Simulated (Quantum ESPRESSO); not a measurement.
# How the plane-wave cutoff moves the magnetism of CrSe2

Aim: see how far moments and order energies of CrSe2 move with the plane-wave cutoff, and what each rung costs.

Method: PBEsol with U = 3.5 eV on Cr d (ortho-atomic projectors); plane waves with GBRV 1.5 PBEsol potentials, no spin-orbit coupling (settings of the first rung), in Quantum ESPRESSO 7.5.

**1. The starting structure**

Symmetry: P-3m1, No. 164, trigonal system. Conventional cell: a = 3.528 Å, b = 3.528 Å, c = 5.773 Å, α = 90.00°, β = 90.00°, γ = 120.00°. Cr has 6 Se at 2.49 Å nearest. Nearest to Se lie 3 Cr at 2.49 Å. Farther neighbours and most contacts between anions are not listed.

The cell comes from Materials Project 2023-11-01, a database of computed structures, and need not be the stable phase.

**2. Rung 1, start ferro +**

The input, pw.in:

```
&CONTROL
  calculation = 'scf'
  prefix = 'pwscf'
  outdir = './tmp'
  pseudo_dir = './pseudo'
  disk_io = 'nowf'
/
&SYSTEM
  ibrav = 0
  celldm(1) = 8
  nat = 3
  ntyp = 2
  ecutwfc = 18
  ecutrho = 126
  nbnd = 22
  occupations = 'smearing'
  smearing = 'fd'
  degauss = 0.00367493
  nspin = 2
  starting_magnetization(1) = 0.2143
  starting_magnetization(2) = 0
/
&ELECTRONS
  conv_thr = 6d-09
  electron_maxstep = 150
  mixing_beta = 0.3
/
ATOMIC_SPECIES
Cr     51.9961 cr_pbesol_v1.5.uspp.F.UPF
Se     78.9710 se_pbesol_v1.uspp.F.UPF
CELL_PARAMETERS alat
   0.8333847648077    0.0000000000000    0.0000000000000
  -0.4166923824039    0.7217323774408    0.0000000000000
   0.0000000000000    0.0000000000000    1.3636799600999
ATOMIC_POSITIONS crystal
Cr      0.0000000000    0.0000000000    0.0000000000
Se      0.6666666700    0.3333333300    0.7528510100
Se      0.3333333300    0.6666666700    0.2471489900
K_POINTS automatic
8 8 4 0 0 0
HUBBARD {ortho-atomic}
U Cr-3d 3.5000
```

Command:

```sh
$ OMP_NUM_THREADS=1 mpirun -n 2 pw.x -nk 2 -in pw.in > pw.out
```

What it wrote:

```text
Program PWSCF v.7.5 starts

     Message from routine setup:
     using ibrav=0 with symmetry is DISCOURAGED, use correct ibrav instead

     K-points division:     npool     =       2
     Subspace diagonalization in iterative solution of the eigenvalue problem:

     bravais-lattice index     =            0
     lattice parameter (alat)  =       8.0000  a.u.
     unit-cell volume          =     419.9564 (a.u.)^3
     number of atoms/cell      =            3
     number of atomic types    =            2
     number of electrons       =        26.00
     number of Kohn-Sham states=           22
     kinetic-energy cutoff     =      18.0000  Ry
     charge density cutoff     =     126.0000  Ry
     scf convergence threshold =      6.0E-09
     mixing beta               =       0.3000
     number of iterations used =            8  plain     mixing
     Exchange-correlation= SLA  PW   PSX  PSC
                           (   1   4  10   8   0   0   0)
     Hubbard projectors: ortho-atomic
     Hubbard parameters of DFT+U (Dudarev formulation) in eV:
     U(Cr-3d) =  3.5000

     Internal variables: lda_plus_u =T, lda_plus_u_kind = 0

     Internal variables: orbital_resolved =F, hub_pot_fix =F, apply_U = F

     celldm(1)=   8.000000  celldm(2)=   0.000000  celldm(3)=   0.000000
     celldm(4)=   0.000000  celldm(5)=   0.000000  celldm(6)=   0.000000

     crystal axes: (cart. coord. in units of alat)
               a(1) = (   0.833385   0.000000   0.000000 )
               a(2) = (  -0.416692   0.721732   0.000000 )
               a(3) = (   0.000000   0.000000   1.363680 )

     reciprocal axes: (cart. coord. in units 2 pi/alat)
               b(1) = (  1.199926  0.692778 -0.000000 )
               b(2) = (  0.000000  1.385555  0.000000 )
               b(3) = (  0.000000 -0.000000  0.733310 )

     PseudoPot. # 1 for Cr read from file:
     cr_pbesol_v1.5.uspp.F.UPF
     Pseudo is Ultrasoft + core correction, Zval = 14.0

     PseudoPot. # 2 for Se read from file:
     se_pbesol_v1.uspp.F.UPF
     Pseudo is Ultrasoft + core correction, Zval =  6.0

     atomic species   valence    mass     pseudopotential
     Cr               14.00    51.99610     Cr( 1.00)
     Se                6.00    78.97100     Se( 1.00)

     Starting magnetic structure
     atomic species   magnetization
     Cr              0.214
     Se              0.000

     12 Sym. Ops., with inversion, found

   Cartesian axes

     site n.     atom                  positions (alat units)
         1        Cr     tau(   1) = (   0.0000000   0.0000000   0.0000000  )
         2        Se     tau(   2) = (   0.4166924   0.2405775   1.0266478  )
         3        Se     tau(   3) = (  -0.0000000   0.4811549   0.3370321  )

     number of k points=    35  Fermi-Dirac smearing, width (Ry)=  0.0037
                       cart. coord. in units 2pi/alat
        k(    1) = (   0.0000000   0.0000000   0.0000000), wk =   0.0039062
        k(    2) = (   0.0000000   0.0000000   0.1833275), wk =   0.0078125
        k(    3) = (   0.0000000   0.0000000  -0.3666549), wk =   0.0039062
        k(    4) = (   0.0000000   0.1731944   0.0000000), wk =   0.0234375
        k(    5) = (   0.0000000   0.1731944   0.1833275), wk =   0.0234375
        [... 30 further k-points ...]

     Dense  grid:     9957 G-vectors     FFT dimensions: (  24,  24,  40)

     Smooth grid:     4271 G-vectors     FFT dimensions: (  18,  18,  30)

     Check: negative core charge=   -0.000063
     Generating pointlists ...
     new r_m :   0.2423 (alat units)  1.9386 (a.u.) for type    1
     new r_m :   0.2423 (alat units)  1.9386 (a.u.) for type    2

     Initial potential from superposition of free atoms

     starting charge      24.9999, renormalised to      26.0000

     negative rho (up, down):  3.106E-03 2.001E-03

     STARTING HUBBARD OCCUPATIONS:

     =================== HUBBARD OCCUPATIONS ===================
     ------------------------ ATOM    1 ------------------------
     Tr[ns(  1)] (up, down, total) =   3.40000  0.00000  3.40000
     Atomic magnetic moment for atom   1 =   3.40000
     [... lines left out ...]
     Number of occupied Hubbard levels =    3.4000

     Atomic wfc used for Hubbard projectors are orthogonalized

     Starting wfcs are   18 randomized atomic wfcs +    4 random wfcs

     Self-consistent Calculation

     iteration #  1     ecut=    18.00 Ry     beta= 0.30
     Davidson diagonalization with overlap
     ethr =  1.00E-02,  avg # of iterations =  5.0

     =================== HUBBARD OCCUPATIONS ===================
     ------------------------ ATOM    1 ------------------------
     Tr[ns(  1)] (up, down, total) =   2.57704  0.39425  2.97130
     Atomic magnetic moment for atom   1 =   2.18279
     [... lines left out ...]
     Number of occupied Hubbard levels =    2.9713

     negative rho (up, down):  3.407E-03 3.507E-03

     total energy              =    -259.71468277 Ry
     estimated scf accuracy    <       2.76341598 Ry

     total magnetization       =     2.00 Bohr mag/cell
     absolute magnetization    =     2.41 Bohr mag/cell

     iteration #  2     ecut=    18.00 Ry     beta= 0.30
     Davidson diagonalization with overlap
     ethr =  1.00E-02,  avg # of iterations =  2.1

     negative rho (up, down):  2.645E-03 3.710E-03

     total energy              =    -259.91361333 Ry
     estimated scf accuracy    <       3.87344309 Ry

     total magnetization       =     2.55 Bohr mag/cell
     absolute magnetization    =     2.94 Bohr mag/cell

     [... further iterations left out ...]

     iteration # 13     ecut=    18.00 Ry     beta= 0.30
     Davidson diagonalization with overlap
     ethr =  3.25E-09,  avg # of iterations =  1.3

     negative rho (up, down):  2.112E-04 6.973E-03

     total energy              =    -260.38437085 Ry
     estimated scf accuracy    <       0.00000011 Ry

     total magnetization       =     2.61 Bohr mag/cell
     absolute magnetization    =     4.07 Bohr mag/cell

     iteration # 14     ecut=    18.00 Ry     beta= 0.30
     Davidson diagonalization with overlap
     ethr =  4.21E-10,  avg # of iterations =  2.7

     negative rho (up, down):  2.006E-04 6.970E-03

     Magnetic moment per site  (integrated on atomic sphere of radius R)
     atom   1 (R=0.242)  charge= 12.1599  magn=  3.0586
     atom   2 (R=0.242)  charge=  3.6778  magn= -0.2543
     atom   3 (R=0.242)  charge=  3.6778  magn= -0.2543

     End of self-consistent calculation

     =================== HUBBARD OCCUPATIONS ===================
     ------------------------ ATOM    1 ------------------------
     Tr[ns(  1)] (up, down, total) =   4.00257  0.58945  4.59203
     Atomic magnetic moment for atom   1 =   3.41312
     [... lines left out ...]
     Number of occupied Hubbard levels =    4.5920

     [... lines left out ...]
     the Fermi energy is     7.4058 ev

!    total energy              =    -260.38437379 Ry
     estimated scf accuracy    <          2.6E-09 Ry
     smearing contrib. (-TS)   =      -0.00071158 Ry
     internal energy E=F+TS    =    -260.38366221 Ry

     The total energy is F=E-TS. E is the sum of the following terms:
     one-electron contribution =    -137.99724812 Ry
     hartree contribution      =      77.73689359 Ry
     xc contribution           =     -80.75489832 Ry
     ewald contribution        =    -119.50823394 Ry
     Hubbard energy            =       0.13982458 Ry

     total magnetization       =     2.61 Bohr mag/cell
     absolute magnetization    =     4.07 Bohr mag/cell

     convergence has been achieved in  14 iterations

=------------------------------------------------------------------------------=
   JOB DONE.
=------------------------------------------------------------------------------=
```

Elapsed: 12 s, on 2 MPI ranks of Intel Xeon Platinum 8259CL at 2.50GHz (Skylake/Cascade Lake), shared host; peak memory 0.17 GiB; 25 s of CPU time.

Spin moment in the atom's sphere by atom:

| atom | spin moment in the atom's sphere (μB) |
| --- | --- |
| Cr1 | 3.06 |
| Se2 | -0.25 |
| Se3 | -0.25 |

Read from the output:

```
magnetization : 2.608 μB
final state   : ferromagnetic
```

**3. Rung 1, start antiferro q=(0,1/2,1/2) +-**

The wavevector q is in fractions of the reciprocal vectors of the crystal's primitive cell, as the cells of these inputs are built from it; moments change sign between cells as cos(2π q·R).

The input, pw.in:

```
&CONTROL
  calculation = 'scf'
  prefix = 'pwscf'
  outdir = './tmp'
  pseudo_dir = './pseudo'
  disk_io = 'nowf'
/
&SYSTEM
  ibrav = 0
  celldm(1) = 8
  nat = 6
  ntyp = 3
  ecutwfc = 18
  ecutrho = 126
  nbnd = 36
  occupations = 'smearing'
  smearing = 'fd'
  degauss = 0.00367493
  nspin = 2
  starting_magnetization(1) = 0.2143
  starting_magnetization(2) = -0.2143
  starting_magnetization(3) = 0
/
&ELECTRONS
  conv_thr = 1.2d-08
  electron_maxstep = 150
  mixing_beta = 0.3
/
ATOMIC_SPECIES
Cr1    51.9961 cr_pbesol_v1.5.uspp.F.UPF
Cr2    51.9961 cr_pbesol_v1.5.uspp.F.UPF
Se     78.9710 se_pbesol_v1.uspp.F.UPF
CELL_PARAMETERS alat
   0.8333847648077    0.0000000000000    0.0000000000000
  -0.8333847648077    1.4434647548815    0.0000000000000
  -0.4166923824039    0.7217323774408    1.3636799600999
ATOMIC_POSITIONS crystal
Cr1     0.0000000000    0.0000000000    0.0000000000
Cr2     0.0000000000    0.5000000000    0.0000000000
Se      0.6666666700    0.7902411600    0.7528510100
Se      0.6666666700    0.2902411600    0.7528510100
Se      0.3333333300    0.2097588400    0.2471489900
Se      0.3333333300    0.7097588400    0.2471489900
K_POINTS automatic
8 4 4 0 0 0
HUBBARD {ortho-atomic}
U Cr1-3d 3.5000
U Cr2-3d 3.5000
```

What it wrote:

```text
     [... lines left out ...]
Program PWSCF v.7.5 starts
     [... lines left out ...]
     number of atoms/cell      =            6
     [... lines left out ...]
     number of electrons       =        52.00
     number of Kohn-Sham states=           36
     kinetic-energy cutoff     =      18.0000  Ry
     charge density cutoff     =     126.0000  Ry
     scf convergence threshold =      1.2E-08
     [... lines left out ...]
      4 Sym. Ops., with inversion, found
     [... lines left out ...]
     number of k points=    56  Fermi-Dirac smearing, width (Ry)=  0.0037
     [... lines left out ...]
     iteration # 16     ecut=    18.00 Ry     beta= 0.30
     [... lines left out ...]
     Magnetic moment per site  (integrated on atomic sphere of radius R)
     atom   1 (R=0.242)  charge= 12.1523  magn=  2.9918
     atom   2 (R=0.242)  charge= 12.1522  magn= -2.9918
     atom   3 (R=0.242)  charge=  3.6775  magn=  0.0413
     atom   4 (R=0.242)  charge=  3.6775  magn= -0.0413
     atom   5 (R=0.242)  charge=  3.6775  magn=  0.0413
     atom   6 (R=0.242)  charge=  3.6775  magn= -0.0413
     [... lines left out ...]
     Tr[ns(  1)] (up, down, total) =   3.96310  0.62226  4.58535
     [... lines left out ...]
     Tr[ns(  2)] (up, down, total) =   0.62223  3.96305  4.58529
     [... lines left out ...]
     the Fermi energy is     7.4248 ev
!    total energy              =    -520.76903434 Ry
     estimated scf accuracy    <          4.4E-09 Ry
     smearing contrib. (-TS)   =      -0.00185066 Ry
     [... lines left out ...]
     total magnetization       =     0.00 Bohr mag/cell
     absolute magnetization    =     7.25 Bohr mag/cell
     convergence has been achieved in  16 iterations
```

The job ended after 79 s (2 MPI ranks; peak memory 0.29 GiB).

Spin moment in the atom's sphere by atom:

| atom | spin moment in the atom's sphere (μB) |
| --- | --- |
| Cr1 | 2.99 |
| Cr2 | -2.99 |
| Se3 | 0.04 |
| Se4 | -0.04 |
| Se5 | 0.04 |
| Se6 | -0.04 |

Numbers from this step:

```yaml
magnetization: 0 μB
final_state: antiferromagnetic
```

**4. Rung 2, start ferro +**

The input, pw.in:

```
&CONTROL
  calculation = 'scf'
  prefix = 'pwscf'
  outdir = './tmp'
  pseudo_dir = './pseudo'
  disk_io = 'nowf'
/
&SYSTEM
  ibrav = 0
  celldm(1) = 8
  nat = 3
  ntyp = 2
  ecutwfc = 24
  ecutrho = 168
  nbnd = 22
  occupations = 'smearing'
  smearing = 'fd'
  degauss = 0.00367493
  nspin = 2
  starting_magnetization(1) = 0.2143
  starting_magnetization(2) = 0
/
&ELECTRONS
  conv_thr = 6d-09
  electron_maxstep = 150
  mixing_beta = 0.3
/
ATOMIC_SPECIES
Cr     51.9961 cr_pbesol_v1.5.uspp.F.UPF
Se     78.9710 se_pbesol_v1.uspp.F.UPF
CELL_PARAMETERS alat
   0.8333847648077    0.0000000000000    0.0000000000000
  -0.4166923824039    0.7217323774408    0.0000000000000
   0.0000000000000    0.0000000000000    1.3636799600999
ATOMIC_POSITIONS crystal
Cr      0.0000000000    0.0000000000    0.0000000000
Se      0.6666666700    0.3333333300    0.7528510100
Se      0.3333333300    0.6666666700    0.2471489900
K_POINTS automatic
8 8 4 0 0 0
HUBBARD {ortho-atomic}
U Cr-3d 3.5000
```

What it wrote:

```text
     [... lines left out ...]
Program PWSCF v.7.5 starts
     [... lines left out ...]
     number of atoms/cell      =            3
     [... lines left out ...]
     number of electrons       =        26.00
     number of Kohn-Sham states=           22
     kinetic-energy cutoff     =      24.0000  Ry
     charge density cutoff     =     168.0000  Ry
     scf convergence threshold =      6.0E-09
     [... lines left out ...]
     12 Sym. Ops., with inversion, found
     [... lines left out ...]
     number of k points=    35  Fermi-Dirac smearing, width (Ry)=  0.0037
     [... lines left out ...]
     iteration # 13     ecut=    24.00 Ry     beta= 0.30
     [... lines left out ...]
     Magnetic moment per site  (integrated on atomic sphere of radius R)
     atom   1 (R=0.242)  charge= 12.1104  magn=  3.0083
     atom   2 (R=0.242)  charge=  3.6746  magn= -0.2512
     atom   3 (R=0.242)  charge=  3.6746  magn= -0.2512
     [... lines left out ...]
     Tr[ns(  1)] (up, down, total) =   3.96270  0.57999  4.54269
     [... lines left out ...]
     the Fermi energy is     7.3767 ev
!    total energy              =    -261.75318151 Ry
     estimated scf accuracy    <          1.5E-09 Ry
     smearing contrib. (-TS)   =      -0.00059111 Ry
     [... lines left out ...]
     total magnetization       =     2.60 Bohr mag/cell
     absolute magnetization    =     4.04 Bohr mag/cell
     convergence has been achieved in  13 iterations
```

The job ended after 19 s (2 MPI ranks; peak memory 0.2 GiB; 37 s of CPU time).

Numbers from this step:

```
magnetization  : 2.601 μB
final state    : ferromagnetic
largest moment : 3.008 μB
```

**5. Rung 2, start antiferro q=(0,1/2,1/2) +-**

The input, pw.in:

```
&CONTROL
  calculation = 'scf'
  prefix = 'pwscf'
  outdir = './tmp'
  pseudo_dir = './pseudo'
  disk_io = 'nowf'
/
&SYSTEM
  ibrav = 0
  celldm(1) = 8
  nat = 6
  ntyp = 3
  ecutwfc = 24
  ecutrho = 168
  nbnd = 36
  occupations = 'smearing'
  smearing = 'fd'
  degauss = 0.00367493
  nspin = 2
  starting_magnetization(1) = 0.2143
  starting_magnetization(2) = -0.2143
  starting_magnetization(3) = 0
/
&ELECTRONS
  conv_thr = 1.2d-08
  electron_maxstep = 150
  mixing_beta = 0.3
/
ATOMIC_SPECIES
Cr1    51.9961 cr_pbesol_v1.5.uspp.F.UPF
Cr2    51.9961 cr_pbesol_v1.5.uspp.F.UPF
Se     78.9710 se_pbesol_v1.uspp.F.UPF
CELL_PARAMETERS alat
   0.8333847648077    0.0000000000000    0.0000000000000
  -0.8333847648077    1.4434647548815    0.0000000000000
  -0.4166923824039    0.7217323774408    1.3636799600999
ATOMIC_POSITIONS crystal
Cr1     0.0000000000    0.0000000000    0.0000000000
Cr2     0.0000000000    0.5000000000    0.0000000000
Se      0.6666666700    0.7902411600    0.7528510100
Se      0.6666666700    0.2902411600    0.7528510100
Se      0.3333333300    0.2097588400    0.2471489900
Se      0.3333333300    0.7097588400    0.2471489900
K_POINTS automatic
8 4 4 0 0 0
HUBBARD {ortho-atomic}
U Cr1-3d 3.5000
U Cr2-3d 3.5000
```

What it wrote:

```text
     [... lines left out ...]
Program PWSCF v.7.5 starts
     [... lines left out ...]
     number of atoms/cell      =            6
     [... lines left out ...]
     number of electrons       =        52.00
     number of Kohn-Sham states=           36
     kinetic-energy cutoff     =      24.0000  Ry
     charge density cutoff     =     168.0000  Ry
     scf convergence threshold =      1.2E-08
     [... lines left out ...]
      4 Sym. Ops., with inversion, found
     [... lines left out ...]
     number of k points=    56  Fermi-Dirac smearing, width (Ry)=  0.0037
     [... lines left out ...]
     iteration # 15     ecut=    24.00 Ry     beta= 0.30
     [... lines left out ...]
     Magnetic moment per site  (integrated on atomic sphere of radius R)
     atom   1 (R=0.242)  charge= 12.1059  magn=  2.9520
     atom   2 (R=0.242)  charge= 12.1059  magn= -2.9520
     atom   3 (R=0.242)  charge=  3.6735  magn=  0.0421
     atom   4 (R=0.242)  charge=  3.6735  magn= -0.0421
     atom   5 (R=0.242)  charge=  3.6735  magn=  0.0421
     atom   6 (R=0.242)  charge=  3.6735  magn= -0.0421
     [... lines left out ...]
     Tr[ns(  1)] (up, down, total) =   3.92999  0.60804  4.53803
     [... lines left out ...]
     Tr[ns(  2)] (up, down, total) =   0.60804  3.92998  4.53802
     [... lines left out ...]
     the Fermi energy is     7.3939 ev
!    total energy              =    -523.49249027 Ry
     estimated scf accuracy    <          1.6E-09 Ry
     smearing contrib. (-TS)   =      -0.00192055 Ry
     [... lines left out ...]
     total magnetization       =     0.00 Bohr mag/cell
     absolute magnetization    =     7.21 Bohr mag/cell
     convergence has been achieved in  15 iterations
```

The job ended after 2 min (2 MPI ranks; peak memory 0.38 GiB).

Numbers from this step:

```
magnetization  : 0 μB
final state    : antiferromagnetic
largest moment : 2.952 μB
```

(Part 1 of 2 ends here.)

[Logs and program files are shortened in this print: banners, set-up blocks, solver, clock and traceback lines can be left out without a mark of their own.]

[Logs are printed without paths, hosts, clocks, repeated set-up lines and the standing remarks that a program may print on its own settings, such as how far it seeks lower states.]

[Hosts, paths, dates, database ids (printed as entryN), source tags and the programs' standing remarks are cut or masked in the printed files.]

[Where a cell is said to come from a database of computed structures, the database is the Materials Project.]
